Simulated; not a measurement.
# NaNbO3 (Lueshite): band gap by G0W0 on LDA, part 2 of 2

Aim: the quasiparticle gap of NaNbO3 (Lueshite), starting from LDA.

LDA, then G0W0 on it, plane waves, PAW. Known limits of the many-body steps: finite bands, screening cutoff and k mesh; no spin-orbit coupling in G0W0.

So far. Step 2 (Bands along the symmetry lines): Over mesh and path the gap is 1.678 eV, from k = (0.500, 0.500, 0.500) to k = Γ. The least direct gap found is 2.426 eV, at k = Γ. The program's warnings for this run: pseudo functional mismatch. Step 3 (G0W0 on the 4×4×4 mesh): Over 7 of 10 irreducible mesh points the G0W0 gap is 3.034 eV, from k = (-0.500, -0.500, -0.500) to k = Γ. The LDA gap of this run on the mesh is 1.656 eV.

The database entry behind the starting cell is an old determination (1925), so it need not match the best structure at ambient conditions.

In doubt: masses and optical values from hybrid runs of this build are listed as unsure (in some of the runs), which bears on the screening that GW takes from such a start.

## Step 4: Spin-orbit coupling in LDA

This run has two-component orbitals with spin-orbit coupling.

This step: DFT, LDA with spin-orbit coupling, plane waves, PAW.

The input, input.yaml:

```yaml
crystal:
  lattice:
    - [3.906, 0.0, 0.0]
    - [0.0, 3.906, 0.0]
    - [0.0, 0.0, 3.906]
  atoms:
    - { symbol: Na, position: [0.0, 0.0, 0.0] }
    - { symbol: Nb, position: [0.5, 0.5, 0.5] }
    - { symbol: O, position: [0.5, 0.5, 0.0] }
    - { symbol: O, position: [0.0, 0.5, 0.5] }
    - { symbol: O, position: [0.5, 0.0, 0.5] }
kpoints:
  mp_grid: { grid: [6, 6, 6] }
  band_path:
    path: [[0.0, 0.0, 0.0], [0.0, 0.5, 0.0], [0.5, 0.5, 0.0], [0.5, 0.5, 0.5]]
    npoints: 1
hamiltonian:
  xc: lda
  pseudopotentials: { kind: paw_fr, paw: { folder: "./paw" } }
scf:
  occupations: { method: fixed }
  n_extra_bands: 10
magnetization:
  noncollinear: true
  spin_orbit: true
output:
  eigenvalues: true
```

Run with:

```bash
$ dft run input.yaml --threads 3 --pin off --max-ram 92160MiB --backend cuda --events-out ev --progress --plain --runs-dir out --devices 1 --max-vram 13GiB
```

Numbers of over 12 decimals in the logs are rounded to 6 here.

Output:

```text
[...]
GPUs: using 1 of 1 available (devices: 1).
[...]
non-collinear run that drives no moment, with spin-orbit: no starting moment large enough to seed its density (crystal.atoms[].spin), no starting occupations that ask for one, no magnetisation constraint and no magnetic field, so the semilocal B_xc is pinned to zero
[...]
GPU FFT provider: cuFFT
GPU libraries: cuBLAS 13.8.2, cuFFT 12.4.0, cuSOLVER 12.3.4
Crystal: 5 atoms, lattice volume = 59.593 Å³
Basis set: ecut = 420 eV, 1189 PW (Γ)
Bands: 50, of which v1, the nominal top of the filled ones, is band 40 counted from 1 (39 counted from 0)
Symmetry: 48 space group operations + 48 with time reversal
[...]
k-points: 20 of 216
Projection manifold: j_resolved (fully-relativistic pseudo-atomic orbitals)
[...]
GPU buffer pool allocated for 19683 grid points (all kernels)
[...]
SCF iter   1: F=—  HF=-7582.360559 eV  |F-HF|=—  |Δ(HF+E_count)|=         —  Δρ=8.67e-2  dr2=4.07e0  dr2_m=0.00e0 (ungated)  ethr=3.10e-3  |M|=0.00e0 ∫|m|=0.00e0 μB  |m|>n=0.0e0 m-floor=0.0e0 τ_xc=0.0e0  β_m=0.30  ⟨swp⟩=4.8  Hψ=2112  notcnv=0  defer=94
[...]
spin=Noncollinear: Resta preconditioning applied to the charge; magnetization (m_x, m_y, m_z) channels mix plain (no charge-response kernel on spin).
SCF iter   2: F=—  HF=-7581.519130 eV  |F-HF|=—  |Δ(HF+E_count)|=   8.41e-1  Δρ=5.17e-2  dr2=1.15e0  dr2_m=0.00e0 (ungated)  ethr=3.10e-3  |M|=0.00e0 ∫|m|=0.00e0 μB  |m|>n=0.0e0 m-floor=0.0e0 τ_xc=0.0e0  β_m=0.44  ⟨swp⟩=2.1  Hψ=945  notcnv=0  defer=86
[...]
SCF iter   8: F=-7581.162814 eV  HF=-7581.162814 eV  |F-HF|=1.16e-8  |Δ(HF+E_count)|=   2.91e-7  Δρ=6.95e-6  dr2=2.22e-8  dr2_m=0.00e0 (ungated)  ethr=2.50e-10  |M|=0.00e0 ∫|m|=0.00e0 μB  |m|>n=0.0e0 m-floor=0.0e0 τ_xc=0.0e0  ⟨swp⟩=12.2  Hψ=1918  notcnv=0
SCF 1 converged in 8 iterations: F = -7581.162814 eV  dr2 = 2.22e-8
[...]
concurrent solve slots: 2 of 3 are kept, ahead of what memory takes: no pass of the eigensolver takes more rounds on 2
[...]
SCF converged after 8 iterations
Magnetization: |M| = 0.0000 μB,  M = (+0.0000, +0.0000, +0.0000) μB
Absolute magnetization: 0.0000 μB (∫|m|)
  site 0: m = (+0.0000, +0.0000, +0.0000) μB, |m| = 0.0000 μB  (R = 1.14 Å)
  site 1: m = (+0.0000, +0.0000, +0.0000) μB, |m| = 0.0000 μB  (R = 0.81 Å)
  site 2: m = (+0.0000, +0.0000, +0.0000) μB, |m| = 0.0000 μB  (R = 0.81 Å)
  site 3: m = (+0.0000, +0.0000, +0.0000) μB, |m| = 0.0000 μB  (R = 0.81 Å)
  site 4: m = (+0.0000, +0.0000, +0.0000) μB, |m| = 0.0000 μB  (R = 0.81 Å)
Free energy (F): -7581.162814 eV
[...]
Internal energy: -7581.162814 eV  (E = F + TS)
E sigma→0 (E₀):  -7581.162814 eV
Fermi energy:    7.402777 eV
[...]
--- Band table (eV; the first three rows and the last of 20) ---
  k-point 0: bands = [... 36 lower, 6.6920, 6.6920, 6.6920, 6.6920, 9.0377, 9.0377, 9.0377, 9.0377, ... 6 higher]
  k-point 1: bands = [... 36 lower, 6.5338, 6.5338, 6.6223, 6.6223, 9.0944, 9.0944, 9.8863, 9.8863, ... 6 higher]
  k-point 2: bands = [... 36 lower, 6.5159, 6.5159, 6.6040, 6.6040, 9.1399, 9.1399, 11.2693, 11.2693, ... 6 higher]
  k-point 19: bands = [... 36 lower, 7.4028, 7.4028, 7.4028, 7.4028, 13.2098, 13.2098, 13.2098, 13.2098, ... 6 higher]
```

The job ended after 10 s (1 × NVIDIA H100 80GB HBM3 (shared by 6 runs) with 3 threads of AMD EPYC 7R13 (Zen 3), shared host; peak memory 0.9 GiB).

Numbers from this step:

- gap: 1.635 eV
- valence top at: R
- conduction bottom at: Γ
- least direct gap: 2.346 eV

Over mesh and listed points the gap is 1.635 eV, from k = (0.500, 0.500, 0.500) to k = Γ. The least direct gap found is 2.346 eV, at k = Γ. LDA+SOC against LDA: 1.635 − 1.678 = −0.043 eV, with the same mesh, set of files (read in its fully relativistic form for the spin-orbit run) and cutoff, and both edges at the same k points. The spin-orbit run sees mesh and listed points alone, so its gap is an upper bound: the coupling can move an edge off these points, and the change over the zone, its sign included where it is small, is not known. The program's warnings for this run: pseudo functional mismatch.

## Step 5: The runs together

Each gap is the least one over the points named; times are wall times on shared hosts, not benchmarks. A G0W0 time includes the run's own self-consistent start. Runs with listed points see these and the mesh alone, so an edge that moves elsewhere is missed. Rows marked * are further runs, not shown as steps, whose inputs differ from the G0W0 step on the same start in the columns given; solver thresholds can differ too. Symmetry makes (0.500, 0.500, 0.500) and (-0.500, -0.500, -0.500) one point.

| level | mesh | files, cutoff | bands summed, screening | points | gap (eV) | valence top | conduction bottom | least direct gap (eV) | time |
| --- | --- | --- | --- | --- | --- | --- | --- | --- | --- |
| LDA | 6×6×6 | soft_1 PAW, 420 eV | - | mesh and path | 1.678 | (0.500, 0.500, 0.500) | Γ | 2.426 | 17 s |
| LDA+SOC | 6×6×6 | soft_1 PAW, 420 eV | - | mesh and listed points | 1.635 | (0.500, 0.500, 0.500) | Γ | 2.346 | 10 s |
| G0W0@LDA* | 4×4×4 | soft_1 PAW, 420 eV | 97, 69 eV | 7 of 10 irreducible mesh points | 2.966 | (-0.500, -0.500, -0.500) | Γ | 3.705 | 17 s |
| G0W0@LDA* | 4×4×4 | soft_1 PAW, 420 eV | 239, 138 eV | 7 of 10 irreducible mesh points | 2.961 | (-0.500, -0.500, -0.500) | Γ | 3.741 | 17 s |
| G0W0@LDA | 4×4×4 | soft_1 PAW, 420 eV | 492, 230 eV | 7 of 10 irreducible mesh points | 3.034 | (-0.500, -0.500, -0.500) | Γ | 3.839 | 26 s |
| G0W0@LDA* | 4×4×4 | soft_1 PAW, 420 eV | 492, 230 eV, plasmon pole | 7 of 10 irreducible mesh points | 2.992 | (-0.500, -0.500, -0.500) | Γ | 3.802 | 30 s |

## Step 6: Outcome

```json
{
  "LDA gap over mesh and path": "1.678 eV, from k = (0.500, 0.500, 0.500) to k = Γ",
  "G0W0@LDA gap over 7 of 10 irreducible mesh points": "3.034 eV, from k = (-0.500, -0.500, -0.500) to k = Γ",
  "LDA+SOC gap over mesh and listed points": "1.635 eV",
  "GW settings": "4×4×4 mesh, 472 empty bands, screening to 230 eV",
  "known limits": "finite bands, screening cutoff and k mesh; no spin-orbit coupling in G0W0"
}
```

What this shows: Over 7 of 10 irreducible mesh points the G0W0 gap is 3.034 eV, from k = (-0.500, -0.500, -0.500) to k = Γ. The LDA gap of this run on the mesh is 1.656 eV. The two states that bound the G0W0 gap lie that far apart at the start, so the correction of the gap is 3.034 − 1.656 = +1.378 eV. The valence state moves by 6.946 − 7.404 = −0.458 eV and the conduction state by 9.980 − 9.060 = +0.920 eV, on the run's own scale; with 97 bands the edge states move by +0.061 and +1.371 eV, so the split between the edges depends on the bands and cutoff. Both edges that LDA shows over mesh and path lie at k points where levels were corrected. Levels at other points were not corrected, so a lower G0W0 gap elsewhere in the zone is not ruled out. From 97 bands and 69 eV to 492 bands and 230 eV the gap moves by 3.034 − 2.966 = +0.068 eV (rung by rung 2.966, 2.961, 3.034 eV); bands and screening cutoff rise together, so their parts are not told apart. The gap turns back along the series (2.966, 2.961, 3.034 eV), so no line is drawn and the limit is not known. With the plasmon pole model in place of the contour deformation model and all else as in the G0W0@LDA row with 492 bands, the gap differs by 2.992 − 3.034 = −0.042 eV. G0W0 on other starts in this series, not shown as steps and not all at these settings: 3.424 eV on HSE06 (4×4×4, soft_1 PAW, 492 bands, 230 eV) and 3.667 eV on PBE0 (4×4×4, soft_1 PAW, 492 bands, 230 eV). LDA+SOC against LDA: 1.635 − 1.678 = −0.043 eV, with the same mesh, set of files (read in its fully relativistic form for the spin-orbit run) and cutoff, and both edges at the same k points. The spin-orbit run sees mesh and listed points alone, so its gap is an upper bound: the coupling can move an edge off these points, and the change over the zone, its sign included where it is small, is not known. What spin-orbit coupling does to the G0W0 levels was not computed, so no sum with the G0W0 gap is formed. For the G0W0 step: the program's warnings for this run: pseudo functional mismatch. For the further run with 97 bands on the 4×4×4 mesh, the program warns: pseudo functional mismatch. For the further run with 239 bands on the 4×4×4 mesh, the program warns: pseudo functional mismatch. For the further run with 492 bands on the 4×4×4 mesh, the program warns: pseudo functional mismatch. The G0W0 runs are scalar-relativistic. This is the ideal cubic cell; tilts or off-centring, which many perovskites show locally, are not in it. No pair of G0W0 runs that differ in the mesh alone is shown (4×4×4 is a supercell whose nearest images lie 16 Å apart), so the error from the mesh is not known here. G0W0@LDA runs of this series with other atomic data on the same mesh, not shown as steps, give 3.096 eV (hard PAW, 930 eV, 719 bands, screening to 299 eV); where bands and cutoffs differ too, the part of the files is not isolated.

[Paths, hosts, dates, memory and timing lines, banners, echoed tables and standing remarks are left out of the program output.]

[Logs are printed without paths, hosts, clocks, repeated set-up lines and the standing remarks that a program may print on its own settings, such as how far it seeks lower states.]

[Runs of the session that timed out or met a known fault of the program may be left out.]

[Cells called generated may have been cut or substituted from an entry of the Crystallography Open Database or the Materials Project.]

[Hosts, paths, dates, database ids (printed as entryN), source tags and the programs' standing remarks are cut or masked in the printed files.]

[Where an RPA ε∞ is given, it is that of the G0W0 mesh and is not shown converged in it. Names of k-points follow the symmetry that the program found, which can be lower than the space group named. Band edges on a path are those of the sampled points; other points can move an edge, and change direct to indirect where valleys lie close.]

[Hybrid gaps are those of their k-mesh and are not shown converged in it.]
